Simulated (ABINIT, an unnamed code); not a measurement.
# Quasiparticle gap of BaF2 (Frankdicksonite) in ABINIT

How does a plane-wave GW calculation on BaF2 (Frankdicksonite) run from the first input to the gap?

Method: LDA and many-body steps on it, plane waves, in ABINIT 10.8.3.

This is a report of a sequence of runs, with most program output left out.

### Step 1. Set-up

Symmetry: Fm-3m, No. 225, cubic system. The conventional cell has a = 6.200 Å, b = 6.200 Å, c = 6.200 Å, α = 90.00°, β = 90.00°, γ = 90.00°. Nearest to Ba lie 8 F at 2.68 Å. Nearest to F lie 4 Ba at 2.68 Å. Farther neighbours and most contacts between anions are not listed.

The cell and positions come from the Crystallography Open Database and are kept as given unless a step says otherwise. Spin-orbit coupling is left out unless a step names it.

### Step 2. Ground state

This step: ABINIT 10.8.3; DFT, LDA, plane waves, norm-conserving pseudopotentials.

The ground-state density comes first.

run.abi reads:

```
acell 3*1.0 Angstrom
rprim 
  0.000000000000 3.100050000000 3.100050000000
  3.100050000000 0.000000000000 3.100050000000
  3.100050000000 3.100050000000 0.000000000000
ntypat 2
znucl 56 9
natom 3
typat 1 2 2
xred 
  0.000000000000 0.000000000000 0.000000000000
  0.250000000000 0.250000000000 0.250000000000
  0.750000000000 0.750000000000 0.750000000000
pp_dirpath "pseudos"
pseudos "Ba.upf, F.upf"
ecut 36
ngkpt 6 6 6
nshiftk 1
shiftk 0 0 0
kptopt 1
chksymbreak 0
nband 17
occopt 1
tolvrs 1e-10
nstep 60
prtwf 0
optforces 0
optstress 0
indata_prefix "in"
outdata_prefix "out"
tmpdata_prefix "tmp"
```

Started as:

```bash
$ OMP_NUM_THREADS=1 mpirun -n 4 abinit run.abi > log
```

Wall time 9.9 s (4 MPI ranks of Arm Neoverse V2, shared host); peak memory 0.32 GiB.

This step gave:

| Quantity | Value |
| --- | --- |
| total energy | -2111.0973 eV |
| gap | 6.451 eV |
| k of the valence top | -0.1667, 0.1667, 0 |
| k of the conduction bottom | 0, 0, 0 |
| least direct gap | 6.526 eV |

The gap is indirect, with the least direct gap 0.07 eV higher.

### Step 3. Bands along the symmetry lines

Levels along a band path, at the cheap level, show where the edges lie and whether the meshes to come will hold them.

run.abi reads:

```
acell 3*1.0 Angstrom
rprim 
  0.000000000000 3.100050000000 3.100050000000
  3.100050000000 0.000000000000 3.100050000000
  3.100050000000 3.100050000000 0.000000000000
ntypat 2
znucl 56 9
natom 3
typat 1 2 2
xred 
  0.000000000000 0.000000000000 0.000000000000
  0.250000000000 0.250000000000 0.250000000000
  0.750000000000 0.750000000000 0.750000000000
pp_dirpath "pseudos"
pseudos "Ba.upf, F.upf"
ecut 36
iscf -2
irdden 1
kptopt 0
nkpt 50
kpt 
  0.00000000 0.00000000 0.00000000
  0.06250000 0.00000000 0.06250000
  0.12500000 0.00000000 0.12500000
  0.18750000 0.00000000 0.18750000
  0.25000000 0.00000000 0.25000000
  0.31250000 0.00000000 0.31250000
  0.37500000 0.00000000 0.37500000
  0.43750000 0.00000000 0.43750000
  0.50000000 0.00000000 0.50000000
  0.51562500 0.03125000 0.51562500
  0.53125000 0.06250000 0.53125000
  0.54687500 0.09375000 0.54687500
  0.56250000 0.12500000 0.56250000
  0.57812500 0.15625000 0.57812500
  0.59375000 0.18750000 0.59375000
  0.60937500 0.21875000 0.60937500
  0.62500000 0.25000000 0.62500000
  0.37500000 0.37500000 0.75000000
  0.32812500 0.32812500 0.65625000
  0.28125000 0.28125000 0.56250000
  0.23437500 0.23437500 0.46875000
  0.18750000 0.18750000 0.37500000
  0.14062500 0.14062500 0.28125000
  0.09375000 0.09375000 0.18750000
  0.04687500 0.04687500 0.09375000
  0.00000000 0.00000000 0.00000000
  0.06250000 0.06250000 0.06250000
  0.12500000 0.12500000 0.12500000
  0.18750000 0.18750000 0.18750000
  0.25000000 0.25000000 0.25000000
  0.31250000 0.31250000 0.31250000
  0.37500000 0.37500000 0.37500000
  0.43750000 0.43750000 0.43750000
  0.50000000 0.50000000 0.50000000
  0.50000000 0.46875000 0.53125000
  0.50000000 0.43750000 0.56250000
  0.50000000 0.40625000 0.59375000
  0.50000000 0.37500000 0.62500000
  0.50000000 0.34375000 0.65625000
  0.50000000 0.31250000 0.68750000
  0.50000000 0.28125000 0.71875000
  0.50000000 0.25000000 0.75000000
  0.50000000 0.21875000 0.71875000
  0.50000000 0.18750000 0.68750000
  0.50000000 0.15625000 0.65625000
  0.50000000 0.12500000 0.62500000
  0.50000000 0.09375000 0.59375000
  0.50000000 0.06250000 0.56250000
  0.50000000 0.03125000 0.53125000
  0.50000000 0.00000000 0.50000000
istwfk *1
nband 19
nbdbuf 2
tolwfr 1e-08
nstep 40
prtwf 0
prtvol 0
indata_prefix "in"
outdata_prefix "out"
tmpdata_prefix "tmp"
```

Run time: 13 s. Hardware: 4 MPI ranks; peak memory 0.31 GiB; 53 s of CPU time.

Numbers from this step:

```yaml
gap: 6.430 eV
k_of_the_valence_top: 0.2344, 0.2344, 0.4688
k_of_the_conduction_bottom: 0, 0, 0
least_direct_gap: 6.526 eV
```

The gap is 6.430 eV, −0.021 eV from the run before at this level.

The electronic bands at the labelled points (eV, zero at the top of the highest filled band):

| point | band 9 | band 10 | band 11 | band 12 | band 13 | band 14 | band 15 | band 16 |
| --- | --- | --- | --- | --- | --- | --- | --- | --- |
| Γ | -1.53 | -0.10 | -0.10 | -0.10 | 6.43 | 9.15 | 9.15 | 11.37 |
| halfway | -0.91 | -0.90 | -0.05 | -0.05 | 7.62 | 9.02 | 9.79 | 10.18 |
| X | -0.37 | -0.33 | -0.33 | -0.15 | 7.05 | 8.95 | 10.72 | 12.01 |
| halfway | -0.40 | -0.34 | -0.31 | -0.17 | 7.12 | 9.06 | 10.44 | 11.31 |
| U | -0.55 | -0.36 | -0.22 | -0.18 | 7.33 | 9.31 | 9.90 | 10.61 |
| jump to K | -0.55 | -0.36 | -0.22 | -0.18 | 7.33 | 9.31 | 9.90 | 10.61 |
| halfway | -0.81 | -0.66 | -0.28 | -0.01 | 7.89 | 8.98 | 9.27 | 10.47 |
| Γ | -1.53 | -0.10 | -0.10 | -0.10 | 6.43 | 9.15 | 9.15 | 11.37 |
| halfway | -0.96 | -0.44 | -0.16 | -0.16 | 7.61 | 9.11 | 9.11 | 10.73 |
| L | -0.69 | -0.37 | -0.18 | -0.18 | 9.00 | 9.12 | 9.12 | 9.37 |
| halfway | -0.84 | -0.32 | -0.24 | -0.10 | 7.80 | 9.38 | 9.46 | 10.18 |
| W | -0.36 | -0.36 | -0.32 | -0.21 | 7.34 | 9.76 | 9.82 | 9.82 |
| halfway | -0.37 | -0.35 | -0.34 | -0.18 | 7.18 | 9.17 | 10.23 | 10.88 |
| X | -0.37 | -0.33 | -0.33 | -0.15 | 7.05 | 8.95 | 10.72 | 12.01 |

### Step 4. Empty states on the mesh, 4×4×4 mesh, 155 bands

The sums over transitions need many empty states on a uniform mesh; this step solves for them.

run.abi reads:

```
acell 3*1.0 Angstrom
rprim 
  0.000000000000 3.100050000000 3.100050000000
  3.100050000000 0.000000000000 3.100050000000
  3.100050000000 3.100050000000 0.000000000000
ntypat 2
znucl 56 9
natom 3
typat 1 2 2
xred 
  0.000000000000 0.000000000000 0.000000000000
  0.250000000000 0.250000000000 0.250000000000
  0.750000000000 0.750000000000 0.750000000000
pp_dirpath "pseudos"
pseudos "Ba.upf, F.upf"
ecut 36
ngkpt 4 4 4
nshiftk 1
shiftk 0 0 0
kptopt 1
chksymbreak 0
irdden 1
istwfk *1
nband 155
prtvol 0
optdriver 6
gwr_task "HDIAGO"
paral_kgb 0
occopt 1
indata_prefix "in"
outdata_prefix "out"
tmpdata_prefix "tmp"
```

Run time: 85 s. Hardware: 4 MPI ranks; peak memory 3.9 GiB; 5.7 min of CPU time.

This step gave:

* gap: 6.433 eV
* k of the valence top: -0.25, 0.25, 0
* k of the conduction bottom: 0, 0, 0
* least direct gap: 6.526 eV
* k points computed: 8
* lowest point of the top converged band, above the valence top: 94.5661 eV

On this mesh the gap is 6.433 eV.

### Step 5. Screening, 4×4×4 mesh, 147 bands, screening to 176.9 eV

The RPA dielectric matrix is built and inverted for each q.

This step: RPA screening on LDA, plane waves, norm-conserving pseudopotentials.

run.abi: that of step 4 with these lines changed.

```diff
@@ -21,10 +21,11 @@
 chksymbreak 0
-irdden 1
 istwfk *1
-nband 155
-prtvol 0
-optdriver 6
-gwr_task "HDIAGO"
-paral_kgb 0
 occopt 1
+irdwfk 1
+optdriver 3
+nband 147
+ecuteps 6.5
+inclvkb 2
+awtr 1
+symchi 1
 indata_prefix "in"
```

The job ended after 44 s (4 MPI ranks; peak memory 1.2 GiB).

This step gave:

```
ε∞ with local fields, on this mesh, along the program's q direction : 2.305
the same without local fields                                       : 2.581
plasma frequency                                                    : 23.57 eV
plane waves in the screening matrix                                 : 331
```

Local fields lower ε∞ by 11 %.

### Step 6. Self-energy, 4×4×4 mesh, 147 bands, screening to 176.9 eV

The self-energy is evaluated for the states that the input lists, and the levels follow from it, in one-shot runs by the linearised quasiparticle equation.

This step: G0W0 on LDA, plane waves, norm-conserving pseudopotentials.

run.abi: that of step 5 with these lines changed.

```diff
@@ -24,8 +24,17 @@
 irdwfk 1
-optdriver 3
+optdriver 4
 nband 147
+gwcalctyp 0
+ecutsigx 36
+symsigma 1
+nkptgw 2
+kptgw 
+  -0.2500000000 0.2500000000 0.0000000000
+  0.0000000000 0.0000000000 0.0000000000
+bdgw 
+  11 14
+  10 15
 ecuteps 6.5
-inclvkb 2
-awtr 1
-symchi 1
+irdscr 1
+ppmodel 1
 indata_prefix "in"
```

The job ended after 27 s (4 MPI ranks; peak memory 1.3 GiB; 1.8 min of CPU time).

This step gave:

| Item | Value |
| --- | --- |
| G0W0 gap on the points computed | 9.643 eV |
| starting gap on the mesh | 6.433 eV |
| k of the valence top | -0.25, 0.25, 0 |
| k of the conduction bottom | 0, 0, 0 |
| Z at the valence top | 0.79 |
| Z at the conduction bottom | 0.887 |
| least direct G0W0 gap on the computed points | 9.749 eV |

The gap on the mesh goes from 6.43 eV to 9.64 eV, a correction of +3.21 eV.

Limits: finite bands, cutoff and mesh; no spin-orbit coupling. v1 is the top filled band, c1 the lowest empty one. The levels before and after the correction (eV, zero at the valence-band top of each column):

|  | conduction bottom | valence top |
| --- | --- | --- |
| Kohn-Sham | 6.43 | 0.00 |
| G0W0 | 9.64 | 0.00 |

|  | level | energy (eV) |
| --- | --- | --- |
| Kohn-Sham | (-0.25 0.25 0) v2 | -0.335 |
| Kohn-Sham | (-0.25 0.25 0) v1 | 0.000 |
| Kohn-Sham | (-0.25 0.25 0) c1 | 7.952 |
| Kohn-Sham | (-0.25 0.25 0) c2 | 9.116 |
| Kohn-Sham | Γ v3-v1 | -0.093 |
| Kohn-Sham | Γ c1 | 6.433 |
| Kohn-Sham | Γ c2-c3 | 9.151 |
| G0W0 | (-0.25 0.25 0) v2 | -0.380 |
| G0W0 | (-0.25 0.25 0) v1 | 0.000 |
| G0W0 | (-0.25 0.25 0) c1 | 11.311 |
| G0W0 | (-0.25 0.25 0) c2 | 12.790 |
| G0W0 | Γ v3-v1 | -0.106 |
| G0W0 | Γ c1 | 9.643 |
| G0W0 | Γ c2-c3 | 12.832 |

### Step 7. Where the time went

Times are wall times on 4 MPI ranks of Arm Neoverse V2, shared host, good to a factor of about two.

| step | time | share | memory (GiB) |
| --- | --- | --- | --- |
| ground state | 9.9 s | 6 % | 0.32 |
| bands along the symmetry lines | 13 s | 7 % | 0.31 |
| empty states on the mesh | 85 s | 48 % | 3.9 |
| screening | 44 s | 24 % | 1.2 |
| self-energy | 27 s | 15 % | 1.3 |

### Step 8. What came out

* LDA gap: 6.43 eV, indirect
* G0W0 gap on the mesh: 9.64 eV
* GW settings: 4×4×4 mesh, 147 bands, screening to 176.9 eV, Godby-Needs plasmon pole
* known limits: not at the basis limit; no spin-orbit coupling

In words: G0W0 moves the gap on the mesh from 6.43 eV to 9.64 eV (+3.21 eV), with Z of 0.79 and 0.89 at the edges. Local fields lower the RPA ε∞ on this mesh from 2.58 to 2.31. Only 2 of the mesh's irreducible points were corrected, so a valley elsewhere could overtake. The dearest step here is «empty states on the mesh». Bands and cutoff are finite, so the gap is not at the basis limit. The miss can reach some tenths of an eV and take either sign; the mesh is an error of its own. In the G0W0 run levels were corrected at 2 k points alone, so a gap called «on the mesh» is the least over those, and an edge elsewhere would be missed. The many-body steps are scalar-relativistic: spin-orbit coupling is not in them.

[Paths, hosts, dates, memory and timing lines, banners, echoed tables and standing remarks are left out of the program output.]

[Logs are printed without paths, hosts, clocks, repeated set-up lines and the standing remarks that a program may print on its own settings, such as how far it seeks lower states.]

[Runs of the session that timed out or met a known fault of the program may be left out.]

[Hosts, paths, dates, database ids (printed as entryN), source tags and the programs' standing remarks are cut or masked in the printed files.]

[G0W0 gaps are taken among the corrected bands and points alone; a level outside them can change the order at an edge.]

[Where the unnamed code stands beside ABINIT at settings called matched, ABINIT's density can come from a denser mesh and the files from another edition; pairs whose starting gaps differed by over 0.03 eV were left out, so agreement reads better than it is.]
